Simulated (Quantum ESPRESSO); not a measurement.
## Magnetic state of Cs2MnCl4 from several starts

Does Cs2MnCl4 prefer parallel or opposed moments, or none?

Main program and level: Quantum ESPRESSO 7.5; PBE with U = 4 eV on Mn d (ortho-atomic projectors); plane waves with GBRV 1.5 PBE potentials, no spin-orbit coupling.

## Step 1: The structure

It takes space group I4/mmm (No. 139, tetragonal). Conventional cell: a = 5.140 Å, b = 5.140 Å, c = 16.991 Å, α = 90.00°, β = 90.00°, γ = 90.00°. Nearest to Cs lie 9 Cl at 3.54 to 3.64 Å. Nearest to Mn lie 6 Cl at 2.52 to 2.57 Å. Nearest to Cl lie 1 Mn at 2.52 Å and 5 Cs at 3.54 to 3.64 Å. Cl has 2 Mn at 2.57 Å and 4 Cs at 3.54 Å nearest. Farther neighbours and most contacts between anions are not listed.

Structure file:

```cif
data_structure
_symmetry_space_group_name_H-M 'P 1'
_symmetry_Int_Tables_number 1
_cell_length_a 9.2401
_cell_length_b 9.2401
_cell_length_c 9.2401
_cell_angle_alpha 147.701
_cell_angle_beta 147.701
_cell_angle_gamma 46.327
_cell_volume 224.46
loop_
_atom_site_label
_atom_site_type_symbol
_atom_site_fract_x
_atom_site_fract_y
_atom_site_fract_z
_atom_site_occupancy
Cs1 Cs 0.35680 0.35680 0.00000 1
Cs2 Cs 0.64320 0.64320 0.00000 1
Mn3 Mn 0.00000 0.00000 0.00000 1
Cl4 Cl 0.14852 0.14852 0.00000 1
Cl5 Cl 0.85148 0.85148 0.00000 1
Cl6 Cl 0.50000 0.00000 0.50000 1
Cl7 Cl 0.00000 0.50000 0.50000 1
```

The cell comes from Materials Project 2023-11-01, a database of computed structures, and need not be the stable phase.

## Step 2: Run 1 (ferro +)

The signs are those of the starting moments on the seeded atoms, the atoms that are given a moment.

Input file pw.in:

```
&CONTROL
  calculation = 'scf'
  prefix = 'pwscf'
  outdir = './tmp'
  pseudo_dir = './pseudo'
  disk_io = 'nowf'
/
&SYSTEM
  ibrav = 0
  celldm(1) = 8
  nat = 7
  ntyp = 3
  ecutwfc = 40
  ecutrho = 280
  nbnd = 44
  occupations = 'smearing'
  smearing = 'fd'
  degauss = 0.00367493
  nspin = 2
  starting_magnetization(1) = 0
  starting_magnetization(2) = 0.3
  starting_magnetization(3) = 0
/
&ELECTRONS
  conv_thr = 1.4d-08
  electron_maxstep = 150
  mixing_beta = 0.3
/
ATOMIC_SPECIES
Cs    132.9055 cs_pbe_v1.uspp.F.UPF
Mn     54.9380 mn_pbe_v1.5.uspp.F.UPF
Cl     35.4500 cl_pbe_v1.4.uspp.F.UPF
CELL_PARAMETERS alat
  -0.6070962954485    0.6070962954485    2.0067152021493
   0.6070962954485   -0.6070962954485    2.0067152021493
   0.6070962954485    0.6070962954485   -2.0067152021493
ATOMIC_POSITIONS crystal
Cs      0.3568023700    0.3568023700    0.0000000000
Cs      0.6431976300    0.6431976300    0.0000000000
Mn      0.0000000000    0.0000000000    0.0000000000
Cl      0.1485158100    0.1485158100    0.0000000000
Cl      0.8514841900    0.8514841900    0.0000000000
Cl      0.5000000000    0.0000000000    0.5000000000
Cl      0.0000000000    0.5000000000    0.5000000000
K_POINTS automatic
6 6 6 0 0 0
HUBBARD {ortho-atomic}
U Mn-3d 4.0000
```

Started as:

```
> OMP_NUM_THREADS=1 mpirun -n 4 pw.x -nk 4 -in pw.in > pw.out
```

Log:

```text
Program PWSCF v.7.5 starts

     Message from routine setup:
     using ibrav=0 with symmetry is DISCOURAGED, use correct ibrav instead

     K-points division:     npool     =       4
     Subspace diagonalization in iterative solution of the eigenvalue problem:

     G-vector sticks info
     --------------------
     sticks:   dense  smooth     PW     G-vecs:    dense   smooth      PW
     Sum        4917    2811    923               119909    51937    9821

     Using Slab Decomposition

     bravais-lattice index     =            0
     lattice parameter (alat)  =       8.0000  a.u.
     unit-cell volume          =    1514.7148 (a.u.)^3
     number of atoms/cell      =            7
     number of atomic types    =            3
     number of electrons       =        61.00
     number of Kohn-Sham states=           44
     kinetic-energy cutoff     =      40.0000  Ry
     charge density cutoff     =     280.0000  Ry
     scf convergence threshold =      1.4E-08
     mixing beta               =       0.3000
     number of iterations used =            8  plain     mixing
     Exchange-correlation=  SLA  PW   PBX  PBC
                           (   1   4   3   4   0   0   0)
     Hubbard projectors: ortho-atomic
     Hubbard parameters of DFT+U (Dudarev formulation) in eV:
     U(Mn-3d) =  4.0000

     Internal variables: lda_plus_u =T, lda_plus_u_kind = 0

     Internal variables: orbital_resolved =F, hub_pot_fix =F, apply_U = F

     celldm(1)=   8.000000  celldm(2)=   0.000000  celldm(3)=   0.000000
     celldm(4)=   0.000000  celldm(5)=   0.000000  celldm(6)=   0.000000

     crystal axes: (cart. coord. in units of alat)
               a(1) = (  -0.607096   0.607096   2.006715 )
               a(2) = (   0.607096  -0.607096   2.006715 )
               a(3) = (   0.607096   0.607096  -2.006715 )

     reciprocal axes: (cart. coord. in units 2 pi/alat)
               b(1) = (  0.000000  0.823593  0.249163 )
               b(2) = (  0.823593  0.000000  0.249163 )
               b(3) = (  0.823593  0.823593  0.000000 )

     PseudoPot. # 1 for Cs read from file:
     cs_pbe_v1.uspp.F.UPF
     Pseudo is Ultrasoft + core correction, Zval =  9.0
     Generated by new atomic code, or converted to UPF format
     Using radial grid of  905 points,  6 beta functions with:
                l(1) =   0
                l(2) =   0
                l(3) =   1
                l(4) =   1
                l(5) =   2
                l(6) =   2
     Q(r) pseudized with  6 coefficients,  rinner =    1.500   1.500   1.500
                                                       1.500   1.500

     PseudoPot. # 2 for Mn read from file:
     mn_pbe_v1.5.uspp.F.UPF
     Pseudo is Ultrasoft + core correction, Zval = 15.0
     Generated by new atomic code, or converted to UPF format
     Using radial grid of  859 points,  6 beta functions with:
                l(1) =   0
                l(2) =   0
                l(3) =   1
                l(4) =   1
                l(5) =   2
                l(6) =   2
     Q(r) pseudized with  8 coefficients,  rinner =    0.950   0.950   0.950
                                                       0.950   0.950

     PseudoPot. # 3 for Cl read from file:
     cl_pbe_v1.4.uspp.F.UPF
     Pseudo is Ultrasoft + core correction, Zval =  7.0
     Generated by new atomic code, or converted to UPF format
     Using radial grid of  909 points,  6 beta functions with:
                l(1) =   0
                l(2) =   0
                l(3) =   1
                l(4) =   1
                l(5) =   2
                l(6) =   2
     Q(r) pseudized with  8 coefficients,  rinner =    1.300   1.300   1.300
                                                       1.300   1.300

     atomic species   valence    mass     pseudopotential
     Cs                9.00   132.90550     Cs( 1.00)
     Mn               15.00    54.93800     Mn( 1.00)
     Cl                7.00    35.45000     Cl( 1.00)

     Starting magnetic structure
     atomic species   magnetization
     Cs              0.000
     Mn              0.300
     Cl              0.000

     16 Sym. Ops., with inversion, found

   Cartesian axes

     site n.     atom                  positions (alat units)
         1        Cs     tau(   1) = (   0.0000000   0.0000000   1.4320015  )
         2        Cs     tau(   2) = (   0.0000000   0.0000000   2.5814289  )
         3        Mn     tau(   3) = (   0.0000000   0.0000000   0.0000000  )
         4        Cl     tau(   4) = (   0.0000000   0.0000000   0.5960579  )
         5        Cl     tau(   5) = (  -0.0000000  -0.0000000   3.4173725  )
         6        Cl     tau(   6) = (   0.0000000   0.6070963   0.0000000  )
         7        Cl     tau(   7) = (   0.6070963   0.0000000   0.0000000  )

     number of k points=    30  Fermi-Dirac smearing, width (Ry)=  0.0037
                       cart. coord. in units 2pi/alat
        k(    1) = (   0.0000000   0.0000000   0.0000000), wk =   0.0046296
        k(    2) = (   0.1372654   0.1372654   0.0000000), wk =   0.0185185
        k(    3) = (   0.2745309   0.2745309   0.0000000), wk =   0.0185185
        k(    4) = (  -0.4117963  -0.4117963   0.0000000), wk =   0.0092593
        k(    5) = (   0.1372654   0.0000000   0.0415272), wk =   0.0370370
        [... 25 further k-points ...]

     Dense  grid:   119909 G-vectors     FFT dimensions: (  96,  96,  96)

     Smooth grid:    51937 G-vectors     FFT dimensions: (  72,  72,  72)

     Check: negative core charge=   -0.000010
     Generating pointlists ...
     new r_m :   0.3448 (alat units)  2.7586 (a.u.) for type    1
     new r_m :   0.2459 (alat units)  1.9670 (a.u.) for type    2
     new r_m :   0.2459 (alat units)  1.9670 (a.u.) for type    3

     Initial potential from superposition of free atoms

     starting charge      60.4211, renormalised to      61.0000

     negative rho (up, down):  3.028E-02 3.045E-02

     STARTING HUBBARD OCCUPATIONS:

     =================== HUBBARD OCCUPATIONS ===================
     ------------------------ ATOM    3 ------------------------
     Tr[ns(  3)] (up, down, total) =   5.00000  0.00000  5.00000
     Atomic magnetic moment for atom   3 =   5.00000
     [... lines left out ...]
     Number of occupied Hubbard levels =    5.0000

     Atomic wfc used for Hubbard projectors are orthogonalized

     Starting wfcs are   55 randomized atomic wfcs

     Self-consistent Calculation

     iteration #  1     ecut=    40.00 Ry     beta= 0.30
     Davidson diagonalization with overlap
     ethr =  1.00E-02,  avg # of iterations =  5.2

     =================== HUBBARD OCCUPATIONS ===================
     ------------------------ ATOM    3 ------------------------
     Tr[ns(  3)] (up, down, total) =   4.97428  0.16796  5.14224
     Atomic magnetic moment for atom   3 =   4.80633
     [... lines left out ...]
     Number of occupied Hubbard levels =    5.1422

     Threshold (ethr) on eigenvalues was too large:
     Diagonalizing with lowered threshold

     Davidson diagonalization with overlap
     ethr =  4.32E-04,  avg # of iterations =  3.6

     negative rho (up, down):  3.047E-02 3.054E-02

     total energy              =    -471.27751837 Ry
     estimated scf accuracy    <       0.26119664 Ry

     total magnetization       =     5.00 Bohr mag/cell
     absolute magnetization    =     5.00 Bohr mag/cell

     iteration #  2     ecut=    40.00 Ry     beta= 0.30
     Davidson diagonalization with overlap
     ethr =  4.28E-04,  avg # of iterations =  2.8

     negative rho (up, down):  3.020E-02 3.015E-02

     total energy              =    -471.29912578 Ry
     estimated scf accuracy    <       0.04692021 Ry

     total magnetization       =     5.00 Bohr mag/cell
     absolute magnetization    =     5.00 Bohr mag/cell

     iteration #  3     ecut=    40.00 Ry     beta= 0.30
     Davidson diagonalization with overlap
     ethr =  7.69E-05,  avg # of iterations =  8.7

     negative rho (up, down):  2.956E-02 2.950E-02

     total energy              =    -471.30992888 Ry
     estimated scf accuracy    <       0.00973763 Ry

     total magnetization       =     5.00 Bohr mag/cell
     absolute magnetization    =     5.01 Bohr mag/cell

     [... further iterations left out ...]

     iteration #  7     ecut=    40.00 Ry     beta= 0.30
     Davidson diagonalization with overlap
     ethr =  1.56E-08,  avg # of iterations =  5.0

     negative rho (up, down):  2.932E-02 2.941E-02

     total energy              =    -471.31153162 Ry
     estimated scf accuracy    <       0.00000147 Ry

     total magnetization       =     5.00 Bohr mag/cell
     absolute magnetization    =     5.02 Bohr mag/cell

     iteration #  8     ecut=    40.00 Ry     beta= 0.30
     Davidson diagonalization with overlap
     ethr =  2.41E-09,  avg # of iterations =  2.9

     negative rho (up, down):  2.931E-02 2.938E-02

     total energy              =    -471.31153255 Ry
     estimated scf accuracy    <       0.00000036 Ry

     total magnetization       =     5.00 Bohr mag/cell
     absolute magnetization    =     5.02 Bohr mag/cell

     iteration #  9     ecut=    40.00 Ry     beta= 0.30
     Davidson diagonalization with overlap
     ethr =  5.94E-10,  avg # of iterations =  3.7

     negative rho (up, down):  2.931E-02 2.938E-02

     total energy              =    -471.31153281 Ry
     estimated scf accuracy    <       0.00000006 Ry

     total magnetization       =     5.00 Bohr mag/cell
     absolute magnetization    =     5.02 Bohr mag/cell

     iteration # 10     ecut=    40.00 Ry     beta= 0.30
     Davidson diagonalization with overlap
     ethr =  1.01E-10,  avg # of iterations =  2.5

     negative rho (up, down):  2.930E-02 2.937E-02

     Magnetic moment per site  (integrated on atomic sphere of radius R)
     atom   1 (R=0.345)  charge=  7.3775  magn=  0.0011
     atom   2 (R=0.345)  charge=  7.3775  magn=  0.0011
     atom   3 (R=0.246)  charge= 12.9764  magn=  4.4954
     atom   4 (R=0.246)  charge=  5.5639  magn=  0.0193
     atom   5 (R=0.246)  charge=  5.5639  magn=  0.0193
     atom   6 (R=0.246)  charge=  5.5884  magn=  0.0368
     atom   7 (R=0.246)  charge=  5.5884  magn=  0.0368

     End of self-consistent calculation

     =================== HUBBARD OCCUPATIONS ===================
     ------------------------ ATOM    3 ------------------------
     Tr[ns(  3)] (up, down, total) =   4.98185  0.22855  5.21040
     Atomic magnetic moment for atom   3 =   4.75330
     [... lines left out ...]
     Number of occupied Hubbard levels =    5.2104

     [... lines left out ...]
     the Fermi energy is     5.7199 ev

!    total energy              =    -471.31153293 Ry
     estimated scf accuracy    <          7.5E-09 Ry
     smearing contrib. (-TS)   =      -0.00000000 Ry
     internal energy E=F+TS    =    -471.31153293 Ry

     The total energy is F=E-TS. E is the sum of the following terms:
     one-electron contribution =    -286.64919160 Ry
     hartree contribution      =     163.74287291 Ry
     xc contribution           =    -125.28224992 Ry
     ewald contribution        =    -223.15701461 Ry
     Hubbard energy            =       0.03405029 Ry

     total magnetization       =     5.00 Bohr mag/cell
     absolute magnetization    =     5.02 Bohr mag/cell

     convergence has been achieved in  10 iterations

=------------------------------------------------------------------------------=
   JOB DONE.
=------------------------------------------------------------------------------=
```

It took 2.3 min on 4 MPI ranks of Intel Xeon 6975P-C (Granite Rapids), shared host; peak memory 1.5 GiB; 9.2 min of CPU time.

Spin moment in the atom's sphere by atom:

```
atom  spin moment in the atom's sphere (μB)
 Cs1                                   0.00
 Cs2                                   0.00
 Mn3                                   4.50
 Cl4                                   0.02
 Cl5                                   0.02
 Cl6                                   0.04
 Cl7                                   0.04
```

This step gave:

```
smearing term TS       : 1.23e-13 eV
magnetization          : 5 μB
absolute magnetization : 5.017 μB
final state            : ferromagnetic
```

[end of part 1 of 3]

[Logs and program files are shortened in this print: banners, set-up blocks, solver, clock and traceback lines can be left out without a mark of their own.]

[Logs are printed without paths, hosts, clocks, repeated set-up lines and the standing remarks that a program may print on its own settings, such as how far it seeks lower states.]

[Hosts, paths, dates, database ids (printed as entryN), source tags and the programs' standing remarks are cut or masked in the printed files.]

[Where a cell is said to come from a database of computed structures, the database is the Materials Project.]
